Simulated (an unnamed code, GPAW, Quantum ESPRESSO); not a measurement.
# The (100) face of bcc Li (6-atom slab): surface electronic structure, part 2 of 7

Aim: the bands that angle-resolved photoemission would see on the (100) face of bcc Li (6-atom slab), and the vacuum level.

unnamed code, Quantum ESPRESSO 7.5 and GPAW 26.7.0; DFT, PBEsol, plane-wave PAW, default files, scalar-relativistic (the session's first sound run).

So far, work function, upper face (eV): step 3 (relaxing the atoms) 3.06.

## (4) Layer-resolved bands, DOS and potential

The main run: bands along the zone's path, each state's share in the top and middle regions, the DOS and the planar potential.

File input.yaml:

```yaml
crystal:
  lattice:
    - [3.5093, 0.0, 0.0]
    - [0.0, 3.5093, 0.0]
    - [0.0, 0.0, 22.77325]
  atoms:
    - { symbol: Li, position: [1.0, 1.0, 0.6919032375] }
    - { symbol: Li, position: [0.5, 0.5, 0.6133630929] }
    - { symbol: Li, position: [1.0, 1.0, 0.538524365] }
    - { symbol: Li, position: [0.5, 0.5, 0.461475635] }
    - { symbol: Li, position: [1.0, 1.0, 0.3866369071] }
    - { symbol: Li, position: [0.5, 0.5, 0.3080967625] }
kpoints:
  mp_grid: { grid: [10, 10, 1] }
scf:
  occupations: { method: fermi_dirac, width: 0.05 }
  n_extra_bands: 10
hamiltonian:
  xc: pbesol
  pseudopotentials: { kind: paw }
output:
  forces: true
  write_potential: true
  volumetric_format: []
  efg: { contact_densities: true }
  dos:
    projected: true
    de: 0.05
    e_range: [-30, 12]
    method: { smearing: { sigma: 0.15, scheme: gaussian } }
  eigenstates:
    kpoints:
      - [0.5, 0.5, 0.0]
      - [0.475, 0.475, 0.0]
      - [0.45, 0.45, 0.0]
      - [0.425, 0.425, 0.0]
      - [0.4, 0.4, 0.0]
      - [0.375, 0.375, 0.0]
      # [... 40 more points ...]
      - [0.5, 0.42857143, 0.0]
      - [0.5, 0.46428571, 0.0]
    e_range: [-8.0, 4.0]
    unfold:
      supercell_matrix: [[1, 0, 0], [0, 1, 0], [0, 0, 1]]
      layers:
        axis: 3
        edges: [0.132453, 0.424056, 0.424156, 0.575844, 0.575944, 0.867547]
```

On the command line:

```sh
dft run input.yaml --threads 8 --pin off --max-ram 14336MiB --backend cpu --events-out ev --progress --plain --runs-dir out
```

Numbers of over 12 decimals in the logs are rounded to 6 here.

Output:

```text
[...]
Crystal: 6 atoms, lattice volume = 280.457 Å³
Basis set: ecut = 420 eV, 5489 PW (Γ), exchange–correlation on 48×48×320 points (8 copies of the dense FFT grid, shifted against one another)
Bands: 19, of which v1, the nominal top of the filled ones, is band 9 counted from 1 (8 counted from 0)
Symmetry: 16 space group operations
[...]
k-points: 21 of 100
[...]
SCF iter   1: F=—  HF=-1217.251412 eV  |F-HF|=—  |Δ(HF+E_count)|=         —  Δρ=1.12e-3  dr2=2.49e-2  ethr=1.77e-3  ⟨swp⟩=7.0  Hψ=2419  notcnv=0  defer=13
[...]
SCF iter   6: F=-1217.245677 eV  HF=-1217.245677 eV  |F-HF|=2.61e-11  |Δ(HF+E_count)|=   1.59e-8  Δρ=3.80e-7  dr2=1.29e-9  ethr=1.95e-10  ⟨swp⟩=12.0  Hψ=2417  notcnv=0
SCF 1 converged in 6 iterations: F = -1217.245677 eV  dr2 = 1.29e-9
[...]
SCF converged after 6 iterations
Free energy (F): -1217.245677 eV
[...]
Internal energy: -1217.222544 eV  (E = F + TS)
E sigma→0 (E₀):  -1217.234111 eV
Entropy (-TS):   -0.023133 eV (-3.855 meV/atom)
Fermi energy:    -1.105859 eV
[...]
--- Forces (eV/Å), atoms counted from 1 ---
  atom   1  Li     0.00000000     0.00000000    -0.01862915
  atom   2  Li    -0.00000000     0.00000000    -0.00327709
  atom   3  Li     0.00000000     0.00000000    -0.01616716
  atom   4  Li     0.00000000     0.00000000     0.01616716
  atom   5  Li    -0.00000000     0.00000000     0.00327709
  atom   6  Li     0.00000000     0.00000000     0.01862915
  max |Σ_I F_I| component: 6.94e-18 eV/Å
[...]
atom   1  Li V_zz =    +0.054272   η = 0.0000   by run symmetry: allowed
            electrostatic potential = -157.896593 V   contact ρ = 93.246445 e/Å³
  atom   2  Li V_zz =    +0.007281   η = 0.0000   by run symmetry: allowed
            electrostatic potential = -158.678065 V   contact ρ = 93.236716 e/Å³
  atom   3  Li V_zz =    -0.007281   η = 0.0000   by run symmetry: allowed
            electrostatic potential = -158.682905 V   contact ρ = 93.247481 e/Å³
  atom   4  Li V_zz =    -0.007281   η = 0.0000   by run symmetry: allowed
            electrostatic potential = -158.682905 V   contact ρ = 93.247481 e/Å³
  atom   5  Li V_zz =    +0.007281   η = 0.0000   by run symmetry: allowed
            electrostatic potential = -158.678065 V   contact ρ = 93.236716 e/Å³
  atom   6  Li V_zz =    +0.054272   η = 0.0000   by run symmetry: allowed
            electrostatic potential = -157.896593 V   contact ρ = 93.246445 e/Å³
--- Band table (eV; the first three rows and the last of 21) ---
  k-point 0: bands = [... 5 lower, -47.1507, -4.4568, -3.8945, -2.9844, -1.8505, -0.7533, 0.4313, 1.4950, ... 6 higher]
  k-point 1: bands = [... 5 lower, -47.1511, -4.3645, -3.8019, -2.8913, -1.7565, -0.6564, 0.5248, 1.5949, ... 6 higher]
  k-point 2: bands = [... 5 lower, -47.1525, -4.0870, -3.5241, -2.6142, -1.4836, -0.3897, 0.7358, 1.7431, ... 6 higher]
  k-point 20: bands = [... 5 lower, -47.1588, -0.6892, -0.6892, 0.0277, 0.0277, 1.2122, 1.2122, 1.9009, ... 6 higher]
```

Run time: 2.1 s. Hardware: 8 threads of INTEL XEON PLATINUM 8581C at 2.10GHz (Emerald Rapids), shared host; peak memory 0.74 GiB.

This step gave:

```
free energy                                    : -1217.2457 eV
energy at zero smearing                        : -1217.2341 eV
smearing term TS                               : 0.02313 eV
Fermi energy                                   : -1.106 eV
share of occupied states in no projected shell : 0.0894 of the occupied states in the window
DOS at the Fermi level                         : 2.840 states/eV/cell
work function, upper face                      : 3.012 eV
work function, lower face                      : 3.012 eV
```

A(k,E), total over k along the path and E. Zero: Fermi level.

Ten even steps from '_' (0.00 eV⁻¹) to '@' (3.55 eV⁻¹), each cell a mean:
```
++**%%@@====##++::::============##==::::::::::++%%%%==..::++
%%++++::++**==**--..____....__..::++##%%##%%##==::____..##%%
..==--##++**++....--====--========::________________..%%--..
%%**##==##==::==..____......____..++::____________==%%::++%%
==****##::==....--==::......::======##--..__..--####==@@**==
####++::--..----__..::======::..__::**@@##%%@@%%==%%%%##%%##
__..====::--..::==--..______..::==--..**%%**##@@@@%%%%==..__
____..====::==..__::==========::__..==--##@@@@@@@@++..______
______::====..----..__________..--==..==++##++::..__________
________..====::::====------====::::====..__________________
__________..======::....::......======..____________________
____________..--====================..______________________
________________::==============::__________________________
______________________..::..________________________________
____________________________________________________________
____________________________________________________________
____________________________________________________________
____________________________________________________________
____________________________________________________________
____________________________________________________________
____________________________________________________________
____________________________________________________________
```
Columns: k along the path (Å⁻¹) from 0 to 3.06; rows upwards: E (eV) from -7.7 to 2.86.

A(k,E), top over k along the path and E. Zero: Fermi level.

Values in eV⁻¹, 12 rows by 16 columns, each cell a mean:
```
0.80 0.84 0.67 0.78 0.39 0.22 0.23 0.24 0.49 0.87 0.86 0.87 0.88 0.77 0.25 0.73
0.58 0.74 0.79 0.56 0.26 0.39 0.39 0.39 0.36 0.25 0.14 0.12 0.09 0.14 0.68 0.49
0.91 0.66 0.42 0.33 0.40 0.42 0.38 0.40 0.43 0.61 0.59 0.32 0.62 0.84 0.93 1.01
0.17 0.47 0.39 0.28 0.39 0.31 0.21 0.25 0.39 0.37 0.78 1.21 1.03 1.07 0.53 0.16
0.02 0.12 0.48 0.40 0.32 0.22 0.34 0.28 0.26 0.38 0.55 0.63 0.51 0.17 0.03 0.02
0.01 0.01 0.13 0.49 0.45 0.38 0.38 0.38 0.41 0.53 0.26 0.04 0.03 0.02 0.01 0.01
0.01 0.01 0.01 0.09 0.34 0.59 0.54 0.57 0.46 0.17 0.02 0.01 0.01 0.01 0.01 0.01
0.00 0.00 0.01 0.01 0.02 0.08 0.17 0.12 0.04 0.01 0.01 0.01 0.01 0.01 0.00 0.00
0.00 0.00 0.00 0.01 0.01 0.01 0.01 0.01 0.01 0.01 0.00 0.00 0.00 0.00 0.00 0.00
0.00 0.00 0.00 0.00 0.00 0.01 0.01 0.01 0.00 0.00 0.00 0.00 0.00 0.00 0.00 0.00
0.00 0.00 0.00 0.00 0.00 0.00 0.00 0.00 0.00 0.00 0.00 0.00 0.00 0.00 0.00 0.00
0.00 0.00 0.00 0.00 0.00 0.00 0.00 0.00 0.00 0.00 0.00 0.00 0.00 0.00 0.00 0.00
```
Columns: k along the path (Å⁻¹) from 0 to 3.06; rows upwards: E (eV) from -7.7 to 2.86.

A(k,E), middle over k along the path and E. Zero: Fermi level.

Values in eV⁻¹, 12 rows by 16 columns, each cell a mean:
```
0.88 0.72 0.45 0.64 0.40 0.09 0.09 0.10 0.26 0.16 0.16 0.19 0.22 0.26 0.16 0.77
0.32 0.44 0.62 0.48 0.15 0.21 0.20 0.21 0.31 0.30 0.05 0.04 0.04 0.11 0.62 0.30
0.95 0.79 0.48 0.22 0.16 0.16 0.14 0.15 0.18 0.51 0.42 0.24 0.48 0.63 0.48 1.00
0.32 0.48 0.30 0.22 0.25 0.18 0.10 0.14 0.24 0.27 0.83 0.77 0.63 1.10 0.99 0.30
0.03 0.23 0.44 0.28 0.28 0.15 0.21 0.18 0.21 0.33 0.44 1.07 0.97 0.30 0.05 0.03
0.01 0.02 0.24 0.50 0.22 0.30 0.32 0.32 0.24 0.38 0.42 0.06 0.04 0.02 0.01 0.01
0.01 0.01 0.02 0.16 0.54 0.53 0.37 0.46 0.57 0.32 0.03 0.01 0.01 0.01 0.01 0.01
0.00 0.00 0.01 0.01 0.03 0.15 0.32 0.23 0.06 0.02 0.01 0.01 0.01 0.01 0.00 0.00
0.00 0.00 0.00 0.01 0.01 0.01 0.01 0.01 0.01 0.01 0.00 0.00 0.00 0.00 0.00 0.00
0.00 0.00 0.00 0.00 0.00 0.01 0.01 0.01 0.00 0.00 0.00 0.00 0.00 0.00 0.00 0.00
0.00 0.00 0.00 0.00 0.00 0.00 0.00 0.00 0.00 0.00 0.00 0.00 0.00 0.00 0.00 0.00
0.00 0.00 0.00 0.00 0.00 0.00 0.00 0.00 0.00 0.00 0.00 0.00 0.00 0.00 0.00 0.00
```
Columns: k along the path (Å⁻¹) from 0 to 3.06; rows upwards: E (eV) from -7.7 to 2.86.

Peaks of A(k,E) at the labelled points: for each region the eleven nearest the zero at most, each over 6 % of that point's highest, and the highest may be left out; weight and spread sum the levels within three half widths or 0.3 eV, so near peaks share levels. Peaks of the spectral function, the first 40 of 42 rows:

```tsv
point	weight on	E (eV)	A (1/eV)	weight near the peak	rms spread of levels (eV)
M	total	0.42	6.523	2	0
M	total	1.14	6.548	2	0
M	total	2.32	6.683	2	0
M	top	0.42	1.588	0.478	0
M	top	1.14	2.841	0.878	0
M	top	2.32	2.259	0.679	0
M	middle	0.42	3.343	1.042	0
M	middle	1.14	0.863	0.243	0
M	middle	2.32	2.163	0.642	0
Γ	total	-3.36	3.277	1	0
Γ	total	-2.78	3.308	1	0
Γ	total	-1.88	3.272	1	0
Γ	total	-0.74	3.252	1	0
Γ	total	0.36	3.239	1	0
Γ	total	1.54	3.258	1	0
Γ	total	2.6	3.286	1	0
Γ	top	-3.34	0.8	0.238	0
Γ	top	-2.78	1.42	0.436	0
Γ	top	-1.88	1.133	0.345	0
Γ	top	-0.74	1.25	0.385	0
Γ	top	0.36	1.35	0.418	0
Γ	top	1.54	1.233	0.38	0
Γ	top	2.6	0.681	0.205	0
Γ	middle	-3.36	1.673	0.524	0
Γ	middle	-2.8	0.466	0.127	0
Γ	middle	-1.88	1.002	0.309	0
Γ	middle	-0.74	0.739	0.227	0
Γ	middle	0.36	0.492	0.15	0
Γ	middle	1.54	0.644	0.199	0
Γ	middle	2.6	0.265	0.078	0
X	total	-1.02	6.647	2	0
X	total	-0.5	6.731	2	0
X	total	0.18	6.55	2	0
X	total	2.3	6.364	2	0
X	top	-1.02	1.638	0.479	0
X	top	-0.5	2.683	0.81	0
X	top	0.18	2.372	0.724	0
X	top	2.3	2.88	0.907	0
X	middle	-1.02	3.368	1.04	0
X	middle	-0.5	1.361	0.379	0
```

The DOS has structure finer than the step of the table below, so its rows give means over 0.25 eV, whole bins alone (the curve runs from -5.17 to 3.42 eV). Peaks (eV: height): total -1.775: 2.25, -0.975: 2.89, -0.375: 3.36, 0.425: 4.62, 2.425: 5.10; Li 2s -2.475: 1.58, -1.775: 2.18, -0.975: 2.65, -0.375: 2.71, 0.425: 2.29, 2.325: 2.40; Li 2p* 0.525: 2.39, 1.325: 2.32, 2.825: 3.19.

* holds the states left over by the projection beside any projected weight of its own. The DOS by E, zero at the Fermi level; means over each step; values in states/eV/cell:

```tsv
E (eV)	total	Li 2s	Li 2p*
-4.00	0	0	0
-3.75	0.00176	0.00176	3.2e-6
-3.50	0.0958	0.0956	2.0e-4
-3.25	0.515	0.513	0.00144
-3.00	0.763	0.759	0.00367
-2.75	1.00	0.993	0.00788
-2.50	1.47	1.46	0.0174
-2.25	1.25	1.23	0.0212
-2.00	1.43	1.39	0.0360
-1.75	2.13	2.06	0.0654
-1.50	1.92	1.83	0.0815
-1.25	1.84	1.71	0.127
-1.00	2.61	2.40	0.214
-0.75	1.99	1.78	0.207
-0.50	2.99	2.49	0.499
-0.25	2.79	2.22	0.564
0.00	2.86	2.04	0.823
0.25	3.83	2.10	1.73
0.50	4.23	1.95	2.28
0.75	3.18	1.21	1.98
1.00	2.71	0.873	1.84
1.25	2.97	0.769	2.21
1.50	2.15	0.446	1.70
1.75	1.30	0.259	1.04
2.00	1.60	0.276	1.33
2.25	3.58	1.67	1.92
2.50	4.70	1.91	2.79
2.75	3.97	0.954	3.02
3.00	2.84	0.705	2.13
3.25	1.75	0.309	1.44
```

This run's widths, added to any smearing of the DOS itself: Gaussian 0.15 eV, Lorentzian 0.05 eV plus 0.05 an eV of depth. The intensity by binding energy, zero at the Fermi level; values in % of the maximum within 13 eV:

```tsv
binding energy (eV)	21.2 eV	60 eV	1486.7 eV	9251.7 eV
-1.0	0.801	0.749	0.844	0.857
-0.5	1.74	1.66	1.80	1.82
0.0	40.5	40.1	40.2	40.3
0.5	94.7	94.0	95.5	95.8
1.0	80.6	73.1	87.0	89.1
1.5	64.6	59.7	69.6	70.9
2.0	48.9	41.5	54.6	56.2
2.5	42.5	33.1	49.1	51.1
3.0	21.6	14.3	26.7	28.5
3.5	5.61	3.63	6.98	7.45
4.0	1.21	0.898	1.44	1.51
4.5	0.636	0.493	0.738	0.771
5.0	0.410	0.325	0.471	0.490
```

Maxima picked by a test of local sharpness, so broad peaks and shoulders can be missing; peaks within 0.45 eV of a curve's cut are left out. Valence peaks, by row:

```tsv
photon energy (eV)	binding energy (eV)	height (% of the maximum within 13 eV)	main shell	its share (%)
21.2	2.4	44.47	Li 2s	99.74
21.2	1.7	66.46	Li 2s	99.43
21.2	1	82.15	Li 2s	98.6
21.2	0.4	100	Li 2s	96.9
60	2.4	35.06	Li 2s	99.89
60	1.5	59.99	Li 2s	99.74
60	1	74.39	Li 2s	99.48
60	0.4	100	Li 2s	98.96
1487	2.4	51.06	Li 2s	100
1487	1.7	73.33	Li 2s	99.99
1487	1	88.83	Li 2s	99.98
1487	0.4	100	Li 2s	99.94
9252	2.4	53.09	Li 2s	100
9252	1.7	75.36	Li 2s	100
9252	1	90.93	Li 2s	100
9252	0.4	100	Li 2s	99.99
```

The planar mean, electrostatic potential oscillates, so the rows of the table below give means over windows of 1.71 Å about each position, cut where the curve ends. Its maxima inside the range that stand out by 2 % of the span (Å: eV): 8.0: 0.761, 9.7: 0.585, 11.4: 0.754, 13.1: 0.585, 14.8: 0.761. Its minima: 7.0: -2.41, 8.8: -2.03, 10.5: -2.07, 12.2: -2.07, 13.9: -2.03, 15.8: -2.41.

From the Fermi level. Table of planar mean, electrostatic potential by z; means over each step:

z (Å), planar mean, electrostatic potential (eV) and a bar from the least value:
```
     0.85       3.01 ##############################
     2.56       3.01 ##############################
     4.28       2.91 #############################
     5.98       1.13 ###############
     7.70      -0.64 #
     9.41      -0.69 
    11.12      -0.57 #
    12.82      -0.70 
    14.54      -0.55 #
    16.25      -0.30 ###
    17.96       2.75 ############################
    19.66       3.00 ##############################
    21.38       3.01 ##############################
```

Sums over each group's atoms; left-over states aren't shared out by site. Site centres, by row:

```tsv
group	element	shell	occupied states	centre of occupied part (eV)	centre up to the window's top (eV)
layer 1	Li	2s	0.882	-1.132	0.1351
layer 2	Li	2s	0.9297	-1.52	-0.4896
layer 3	Li	2s	0.9261	-1.477	-0.4583
middle	Li	2s	0.9261	-1.477	-0.4583
other layers	Li	2s	1.812	-1.331	-0.1585
```

The spectra weight each projected shell by its atomic cross section (Dirac–Hartree–Slater) and angular factor, for unpolarised light with the analyser at 60° from the beam. Broadening, on top of any smearing of the DOS itself: a Gaussian of 0.15 eV and a Lorentzian of 0.05 eV plus 0.05 times the binding energy (full widths), Fermi edge at 20 K. Each atom is damped by exp[−depth/(λ cos θ)], θ = 75° from the normal, λ from the universal curve. Curves are cut 10 eV under the photon energy, above any shell that the free atom's threshold puts out of reach, or at the lower edge of the window: 5.2 eV at 21.2 eV, 5.2 eV at 60 eV, 5.2 eV at 1486.7 eV and 5.2 eV at 9251.7 eV. A star in tables and legends marks shells that hold the states left over by the projection (8.9 % of the filled ones), a stand-in for orbitals that the files don't project on. Dipole terms alone, which is rough above 3 keV; no background, satellites or final-state effects.

Share of each shell in the spectrum's area (%), by photon energy:

```tsv
shell	21.2 eV	60 eV	1486.7 eV	9251.7 eV
Li 2s	98.5	99.4	100.0	100.0
Li 2p*	1.5	0.6	0.0	0.0
```

Cross sections used, in Mb an electron:

```tsv
shell	21.2 eV	60 eV	1486.7 eV	9251.7 eV
Li 2s	0.47	0.060	1.1e-5	2.9e-8
Li 2p*	0.075	0.0036	3.3e-8	1.3e-11
```

Regions along c: top from 13.1 to 19.8 Å, middle from 9.7 to 13.1 Å.

States with weight above 0.08 nearest the zero at M of the zone, within the window kept, -3.4 to 2.9 eV (levels that the program groups as degenerate share a row):

```tsv
E (eV)	weight, total	weight, top	weight, middle
0.42	2.00	0.48	1.04
1.13	2.00	0.88	0.24
2.32	2.00	0.68	0.64
```

States with weight above 0.08 nearest the zero at Γ of the zone, within the window kept, -3.4 to 2.9 eV (levels that the program groups as degenerate share a row):

```tsv
E (eV)	weight, total	weight, top	weight, middle
-3.35	1.00	0.24	0.52
-2.79	1.00	0.44	0.13
-1.88	1.00	0.34	0.31
-0.74	1.00	0.39	0.23
0.35	1.00	0.42	0.15
1.54	1.00	0.38	0.20
2.60	1.00	0.20	0.08
```

States with weight above 0.08 nearest the zero at X of the zone, within the window kept, -3.4 to 2.9 eV (levels that the program groups as degenerate share a row):

```tsv
E (eV)	weight, total	weight, top	weight, middle
-1.02	2.00	0.48	1.04
-0.50	2.00	0.81	0.38
0.17	2.00	0.72	0.55
2.29	2.00	0.91	0.18
```

The largest force component on a free atom is 0.019 eV/Å, so the atoms are at rest for these settings too. The work function differs by 0.05 eV from that of the relaxation's coarser mesh, a measure of the mesh error. At the Fermi level the DOS is 2.84 states/eV a cell.

[end of part 2 of 7]

[Logs are printed without paths, hosts, clocks, repeated set-up lines and the standing remarks that a program may print on its own settings, such as how far it seeks lower states.]

[Hosts, paths, dates, database ids (printed as entryN), source tags and the programs' standing remarks are cut or masked in the printed files.]

[Maps of the electrostatic potential energy from the unnamed code leave out the sawtooth potential of an applied field or a dipole correction, so their vacuum need not be flat; work functions include it.]
